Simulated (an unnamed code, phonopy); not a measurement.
# How NaF (Villiaumite, Fm-3m) expands on warming

Wanted: α(T), C_P(T) and B(T) of NaF (Villiaumite) in the quasi-harmonic approximation.

Experimental results on record:
- volume expansion coefficient 95.1 1e-6/K and heat capacity C_P per formula unit 46.9 J/mol/K near room temperature (given in “High-Throughput Prediction of Finite-Temperature Properties using the Quasi-Harmonic Approximation”, 2016, arXiv:1603.06924)
- volume expansion coefficient 102.6 1e-6/K near room temperature (given in “Descriptors for thermal expansion in solids”, 2017, arXiv:1701.03966)

Program: the unnamed code. Level of theory: DFT LDA, scalar-relativistic, plane waves, PAW, in the first sound run; inputs show where later runs differ. Results are calculated unless marked as measured.

Most raw output is cut from this account.

## (1) The structure

Symmetry: Fm-3m, No. 225, cubic system. Conventional cell: a = 4.640 Å, b = 4.640 Å, c = 4.640 Å, α = 90.00°, β = 90.00°, γ = 90.00°. Nearest to Na lie 6 F at 2.32 Å. Nearest to F lie 6 Na at 2.32 Å. Farther neighbours and most contacts between anions are not listed.

## (2) Probe on a coarse mesh

A cheap single point shows whether the cell is a metal or an insulator and how far it is from rest; that sets the k-mesh and the occupations of what follows.

input.yaml reads:

```yaml
crystal:
  lattice:
    - [0.0, 2.32, 2.32]
    - [2.32, 0.0, 2.32]
    - [2.32, 2.32, 0.0]
  atoms:
    - { symbol: Na, position: [0.0, 0.0, 0.0] }
    - { symbol: F, position: [0.5, 0.5, 0.5] }
kpoints:
  mp_grid: { grid: [6, 6, 6] }
hamiltonian:
  xc: lda
scf:
  occupations: { method: gaussian, width: 0.1 }
output:
  forces: true
  stress: true
  eigenvalues: true
```

Run with:

```console
dft run input.yaml --threads 4 --pin off --max-ram 16384MiB --backend cpu --events-out ev --progress --plain --runs-dir out
```

Elapsed: 0.69 s, on 4 threads of Arm Neoverse V2, shared host; peak memory 0.23 GiB.

A gap read on the k-mesh alone can miss the band edges.

This step gave:

```yaml
pressure: -4.470 GPa
gap_on_the_k_mesh: 5.957 eV
volume_per_atom: 12.49 Å³
```

The start is under -4.5 GPa at this level and looks like an insulator or semiconductor on this mesh.

## (3) Finding the static equilibrium

The vibrations must be taken about the equilibrium of this functional, not about the starting cell, so the structure is relaxed.

input.yaml, the sections that differ from step 2:

```yaml
kpoints:
  mp_grid: { grid: [8, 8, 8] }
scf:
  occupations: { method: gaussian, width: 0.02 }
relax:
  adjacent_minimum: "off"
  f_tol: 0.005
  max_steps: 80
  cell: { stress_tol: 0.05 }
# crystal, hamiltonian, output: as in step 2
```

The job ended after 1.5 s (4 threads; peak memory 0.26 GiB; 4.4 s of CPU time).

Step by step:

```csv
step,energy less that of the first step (eV),largest force component (eV/Å),pressure (GPa),volume (Å³)
1,0.0000,0.0000,-4.47,24.97
2,-0.0219,0.0000,-2.85,24.17
3,-0.0385,0.0000,0.35,22.88
4,-0.0381,0.0000,-0.02,23.01
5*,-0.0327,0.0000,-0.51,23.01
6,-0.0338,0.0000,0.00,22.84
7*,-0.0331,0.0000,-0.04,22.84
```

Relaxation steps marked * repeat the geometry before them on a plane-wave basis chosen anew for their cell, so energy and pressure can jump there.

Forces are held to the 48 operations that the run works with; a distortion that breaks them can't arise in this run.

| conventional cell, symmetrised | before | after | change |
| --- | --- | --- | --- |
| a (Å) | 4.640 | 4.504 | -2.9 % |
| b (Å) | 4.640 | 4.504 | -2.9 % |
| c (Å) | 4.640 | 4.504 | -2.9 % |
| volume (Å³/atom) | 12.49 | 11.42 | -8.6 % |

The relaxed structure:

```xyz
2
Lattice="0.0000 2.2518 2.2518 2.2518 0.0000 2.2518 2.2518 2.2518 0.0000" Properties=species:S:1:pos:R:3 pbc="T T T"
Na    0.0000    0.0000    0.0000
F     2.2518    2.2518    2.2518
```

This step gave:

```yaml
pressure: -0.04201 GPa
gap_on_the_k_mesh: 6.455 eV
volume_per_atom: 11.42 Å³
```

The relaxation ends with a pressure of -0.04 GPa.

## (4) A second relaxation

The relaxation is run once more from where the first one ended, as the script does after a large change of volume or of the gap, with mesh and occupations reviewed.

input.yaml, the sections that differ from step 3:

```yaml
crystal:
  lattice:
    - [0.0, 2.2518000979, 2.2518000979]
    - [2.2518000979, 0.0, 2.2518000979]
    - [2.2518000979, 2.2518000979, 0.0]
  atoms:
    - { symbol: Na, position: [0.0, 0.0, 0.0] }
    - { symbol: F, position: [0.5, 0.5, 0.5] }
kpoints:
  mp_grid: { grid: [10, 10, 10] }
output:
  forces: true
  stress: true
  eigenvalues: true
  write_density: true
  write_potential: true
  elf: true
  volumetric_format: npy
# hamiltonian, scf, relax: as in step 3
```

Elapsed: 0.63 s, on 4 threads; peak memory 0.27 GiB; 1.8 s of CPU time.

Little changed from the start: no atom moved by 0.005 Å and no cell edge by 0.1 %.

This step gave:

- pressure: -0.04418 GPa

ELF in the ac plane of the conventional cell at fractional y = 0.000, with atoms of Na and F within 0.2 Å of it. It is the smooth field of the valence electrons, not physical close to the nuclei.

Ten even steps from '_' (0.02) to '@' (0.80), each cell a mean:
```
++##--__**@@%%%%@@@@::..**++
**++..__++@@@@@@@@##::__--**
..______::++******--______..
--::..__________________::::
@@%%**..__..--==::____--##@@
@@@@%%::__++##****::__**@@@@
**@@@@--..**++--**==__**@@%%
%%@@@@::..**++++##--__**@@%%
@@@@##::__--****++..__++@@@@
****--______....______::++**
__________::::--::..________
==::____--##@@@@%%**..__..--
****::__**@@@@@@@@%%::__++##
--**==__**@@%%**@@@@--..**++
```
Columns run along a (4.5 Å), rows up along c (4.5 Å), edges of the conventional cell, whose origin can differ from the input's. Atoms in or near the plane, at fractional coordinates: Na at (0.00, 0.00), Na at (0.50, 0.50), F at (0.50, 0.00), F at (0.00, 0.50).

Electrostatic potential energy in the ac plane of the conventional cell at fractional y = 0.000, with atoms of Na and F within 0.2 Å of it. With pseudopotentials it is smooth inside the atoms' cores, unlike the true potential.

Ten even steps from '_' (-62 eV) to '@' (8 eV), each cell a mean:
```
__--%%@@@@**----==@@@@@@**..
++##@@@@@@@@****%%@@@@@@%%**
@@@@@@@@@@@@@@@@@@@@@@@@@@@@
@@@@@@@@@@@@@@@@@@@@@@@@@@@@
%%@@@@@@@@@@%%##%%@@@@@@@@@@
==**@@@@@@##--::++%%@@@@%%==
::==%%@@@@++____::##@@@@**--
--==@@@@@@**..__--%%@@@@**--
**%%@@@@@@%%**++##@@@@@@@@**
@@@@@@@@@@@@@@@@@@@@@@@@@@@@
@@@@@@@@@@@@@@@@@@@@@@@@@@@@
##%%@@@@@@@@@@%%@@@@@@@@@@%%
::++%%@@@@%%====**@@@@@@##--
__::##@@@@**--::==%%@@@@++__
```
Columns run along a (4.5 Å; values clipped at the 3rd and 97th percentile), rows up along c (4.5 Å), edges of the conventional cell, whose origin can differ from the input's. Atoms in or near the plane, at fractional coordinates: Na at (0.00, 0.00), Na at (0.50, 0.50), F at (0.50, 0.00), F at (0.00, 0.50).

Valence density in the ac plane of the conventional cell at fractional y = 0.000, with atoms of Na and F within 0.2 Å of it. It is the smooth field of the valence electrons, not physical close to the nuclei.

Ten even steps from '0' (0 e/Å³) to '9' (18 e/Å³), each cell a mean:
```
73000135200015
10000011000001
00000000000000
00000000000000
00000000000000
31000034100002
63000179400015
52000157300013
10000011000001
00000000000000
00000000000000
00000000000000
41000023100003
94000156300017
```
Columns run along a (4.5 Å), rows up along c (4.5 Å), edges of the conventional cell, whose origin can differ from the input's. Atoms in or near the plane, at fractional coordinates: Na at (0.00, 0.00), Na at (0.50, 0.50), F at (0.50, 0.00), F at (0.00, 0.50).

## (5) Tight relaxation

The relaxation is repeated with tighter thresholds on force and stress, since phonons are sensitive to what is left; a change of mesh or smearing in the input moves the cell too.

input.yaml, the sections that differ from step 4:

```yaml
kpoints:
  mp_grid: { grid: [12, 12, 12] }
scf:
  occupations: { method: fixed }
output:
  forces: true
  stress: true
  eigenvalues: true
relax:
  adjacent_minimum: "off"
  f_tol: 0.001
  max_steps: 60
  cell: { stress_tol: 0.01 }
# crystal, hamiltonian: as in step 4
```

Wall time 1.3 s (4 threads); peak memory 0.28 GiB.

Little changed from the start: no atom moved by 0.005 Å and no cell edge by 0.1 %.

Numbers from this step:

```yaml
pressure: -0.006284 GPa
gap_on_the_k_mesh: 6.459 eV
volume_per_atom: 11.41 Å³
```

The residual pressure is -0.0063 GPa, small enough for phonons.

## (6) The quasi-harmonic study, functional LDA, q-mesh 2×2×2

Thermal expansion follows from how the free energy of the vibrations (and of the electrons in a metal) changes with strain, so the program makes strained cells, their phonons and a fit in one run.

input.yaml, the sections that differ from step 5:

```yaml
crystal:
  lattice:
    - [0.0, 2.2513434897, 2.2513434897]
    - [2.2513434897, 0.0, 2.2513434897]
    - [2.2513434897, 2.2513434897, 0.0]
  atoms:
    - { symbol: Na, position: [0.0, 0.0, 0.0] }
    - { symbol: F, position: [0.5, 0.5, 0.5] }
output:
  eigenvalues: true
phonons:
  method: dfpt
  qmesh: [2, 2, 2]
  temperatures: { t_max: 800.0, t_step: 50 }
  thermal_expansion: {}
# kpoints, hamiltonian, scf: as in step 5
# relax: removed
```

Wall time 1.9 min (4 threads); peak memory 0.65 GiB; 6.9 min of CPU time.

Numbers from this step:

```
pressure                                         : -0.003019 GPa
gap on the k-mesh                                : 6.458 eV
volume expansion coefficient at 298 K            : 95.61 1e-6/K
C_P at 298 K                                     : 23.47 J/mol-atom/K
entropy at 298 K                                 : 25.15 J/mol-atom/K
isothermal bulk modulus at 298 K                 : 52.36 GPa
Grüneisen parameter at 298 K                     : 1.583
volume at 298 K                                  : 11.79 Å³/atom
principal linear expansion coefficients at 298 K : 31.87, 31.87, 31.87 1e-6/K
```

Strained cells of the study; zero-point energy where phonons were solved; the pressures are stresses at a fixed cutoff and can carry an offset from the finite basis. Expansion cells, by row:

```csv
cell,|a| (Å),|b| (Å),|c| (Å),V (Å³/atom),E - E_lowest (meV/atom),"pressure, compression positive (GPa)",gap (eV),zero-point energy (meV/atom)
1,3.184,3.184,3.184,11.41,0,-0.026,6.458,-
2,3.209,3.209,3.209,11.69,1.224,-1.409,6.319,-
3,3.159,3.159,3.159,11.14,1.267,1.521,6.602,-
4,3.184,3.184,3.184,11.41,0,-0.039,6.457,44.5
5,3.2,3.2,3.2,11.59,0.498,-0.921,6.369,43.43
6,3.209,3.209,3.209,11.68,1.194,-1.392,6.321,42.84
7,3.234,3.234,3.234,11.96,4.627,-2.601,6.188,41.21
8,3.259,3.259,3.259,12.24,10.16,-3.676,6.06,39.6
9,3.285,3.285,3.285,12.53,17.66,-4.63,5.936,38.02
10,3.311,3.311,3.311,12.83,26.99,-5.472,5.816,36.46
11,3.152,3.152,3.152,11.08,1.972,1.924,6.638,-
12,3.168,3.168,3.168,11.24,0.478,0.909,6.547,-
13,3.337,3.337,3.337,13.14,38.31,-6.227,5.697,-
```

Quasi-harmonic; a, b, c are the run's own cell vectors. Expansion, by row:

```csv
T (K),a (Å),b (Å),c (Å),alpha (deg),beta (deg),gamma (deg),cell volume (Å³/cell),alpha_a (1e-6/K),alpha_b (1e-6/K),alpha_c (1e-6/K),alpha_V (1e-6/K),C_P (J/mol-atom/K),C_V (J/mol-atom/K),S (J/mol-atom/K),B_T (GPa),B_S (GPa),Grueneisen,extrapolation,fit error (1e-6/K)
0,3.201,3.201,3.201,60,60,60,23.2,0,0,0,0,0,0,0,58.32,58.32,-,0,0
50,3.202,3.202,3.202,60,60,60,23.2,2.47,2.47,2.47,7.42,2.651,2.65,0.845,58.26,58.29,1.139,0,0
100,3.203,3.203,3.203,60,60,60,23.23,13.1,13.1,13.1,39.31,11.1,11.04,5.276,57.63,57.96,1.436,0,0.01
150,3.206,3.206,3.206,60,60,60,23.29,21.3,21.3,21.3,63.89,16.96,16.72,11,56.51,57.33,1.515,0,0.03
200,3.209,3.209,3.209,60,60,60,23.38,26.25,26.25,26.25,78.75,20.26,19.77,16.37,55.19,56.54,1.547,0,0.05
250,3.214,3.214,3.214,60,60,60,23.47,29.51,29.51,29.51,88.53,22.22,21.47,21.12,53.78,55.65,1.567,0,0.05
298.1,3.219,3.219,3.219,60,60,60,23.58,31.87,31.87,31.87,95.61,23.47,22.46,25.15,52.36,54.72,1.583,0,0.05
300,3.219,3.219,3.219,60,60,60,23.58,31.95,31.95,31.95,95.85,23.51,22.49,25.29,52.31,54.69,1.583,0,0.05
350,3.224,3.224,3.224,60,60,60,23.7,33.99,33.99,33.99,102,24.45,23.13,28.99,50.78,53.68,1.598,0,0.05
400,3.23,3.23,3.23,60,60,60,23.82,35.87,35.87,35.87,107.6,25.2,23.56,32.3,49.2,52.62,1.612,0,0.1
450,3.236,3.236,3.236,60,60,60,23.96,37.7,37.7,37.7,113.1,25.84,23.86,35.31,47.57,51.51,1.627,0,0.16
500,3.242,3.242,3.242,60,60,60,24.1,39.59,39.59,39.59,118.8,26.43,24.08,38.06,45.88,50.35,1.642,0,0.18
550,3.249,3.249,3.249,60,60,60,24.24,41.61,41.61,41.61,124.8,27,24.24,40.61,44.12,49.14,1.659,0,0.13
600,3.256,3.256,3.256,60,60,60,24.4,43.81,43.81,43.81,131.4,27.58,24.36,42.98,42.29,47.87,1.676,0,0.11
650,3.263,3.263,3.263,60,60,60,24.56,46.3,46.3,46.3,138.9,28.2,24.46,45.22,40.36,46.54,1.695,0,0.42
700,3.271,3.271,3.271,60,60,60,24.74,49.15,49.15,49.15,147.4,28.88,24.53,47.33,38.34,45.13,1.717,0,0.81
750,3.279,3.279,3.279,60,60,60,24.93,52.51,52.51,52.51,157.5,29.65,24.59,49.35,36.2,43.64,1.74,0,0.93
800,3.288,3.288,3.288,60,60,60,25.13,56.56,56.56,56.56,169.7,30.55,24.64,51.29,33.91,42.04,1.767,0,0.09
```

The expansion coefficient by temperature; values in 1e-6/K:

```
temperature (K)  volume  principal 1
              0       0            0
             50    7.42         2.47
            100    39.3         13.1
            150    63.9         21.3
            200    78.8         26.2
            250    88.5         29.5
            298    95.6         31.9
            300    95.8         31.9
            350     102         34.0
            400     108         35.9
            450     113         37.7
            500     119         39.6
            550     125         41.6
            600     131         43.8
            650     139         46.3
            700     147         49.1
            750     158         52.5
            800     170         56.6
```

At 298 K the volume expansion is 95.6 × 10⁻⁶/K and B_T is 52.4 GPa. The log warns that this q-mesh is too narrow, so the figure can be far off. The program raised the cutoff to 487.2 eV by itself: with no cutoff typed, the study takes about 1.16 times the default for its relaxations and scales it with the volume for the phonons.

## (7) Quasi-harmonic fit by phonopy

This step: DFT LDA, scalar-relativistic, plane waves, PAW (phonopy 4.10.0).

This step gave:

- volume expansion coefficient at 300 K: 95.59 1e-6/K
- isothermal bulk modulus at 300 K: 52.31 GPa
- C_P at 300 K: 23.56 J/mol-atom/K
- Grüneisen parameter at 300 K: 1.579

Table of energy (each curve on its own zero) by volume; values in meV/atom:

```
volume (Å³/atom)  static  F at 0 K  F at 300 K  F at 800 K
          11.413       0      3.63        7.26        17.8
          11.585     0.5      3.06        5.75        13.4
          11.684    1.19      3.17        5.31        11.3
          11.960    4.63      4.97        5.52        6.92
          12.243    10.2      8.89        7.76        4.33
          12.533    17.7      14.8        11.8        3.39
          12.830    27.0      22.6        17.7        3.93
```

Phonopy-qha, vinet fit of F(V) at each temperature. Qha vinet, by row:

```csv
T (K),fitted volume (Å³/atom),alpha_V (1e-6/K),B_T (GPa),C_P (J/mol-atom/K),Grueneisen
100,11.62,37.79,57.61,10.62,1.38
150,11.65,62.26,56.51,16.81,1.476
200,11.69,77.87,55.2,20.25,1.53
250,11.74,88.06,53.79,22.26,1.559
300,11.79,95.59,52.31,23.56,1.579
350,11.85,101.9,50.77,24.5,1.596
400,11.91,107.6,49.16,25.24,1.611
450,11.98,113.3,47.51,25.88,1.627
500,12.05,119.1,45.79,26.46,1.643
550,12.12,125.3,44.02,27.04,1.66
600,12.2,132,42.18,27.62,1.679
650,12.28,139.5,40.29,28.24,1.699
700,12.37,147.9,38.33,28.91,1.721
750,12.47,157.5,36.3,29.67,1.745
```

The volume expansion coefficient by temperature; values in 1e-6/K:

```csv
temperature (K),"phonopy-qha, Vinet",unnamed code's own study
100,37.8,39.3
150,62.3,63.9
200,77.9,78.8
250,88.1,88.5
300,95.6,95.8
350,102,102
400,108,108
450,113,113
500,119,119
550,125,125
600,132,131
650,139,139
700,148,147
750,158,158
```

The fit gives a volume expansion of 95.6 × 10⁻⁶/K at 300 K, against 95.6 at 298 K from the study itself, whose static fit uses more cells.

(Part 1 of 3 ends here.)

[Logs are printed without paths, hosts, clocks, repeated set-up lines and the standing remarks that a program may print on its own settings, such as how far it seeks lower states.]

[Hosts, paths, dates, database ids (printed as entryN), source tags and the programs' standing remarks are cut or masked in the printed files.]

[A step with changed settings may run another functional than the one named; its input shows which.]
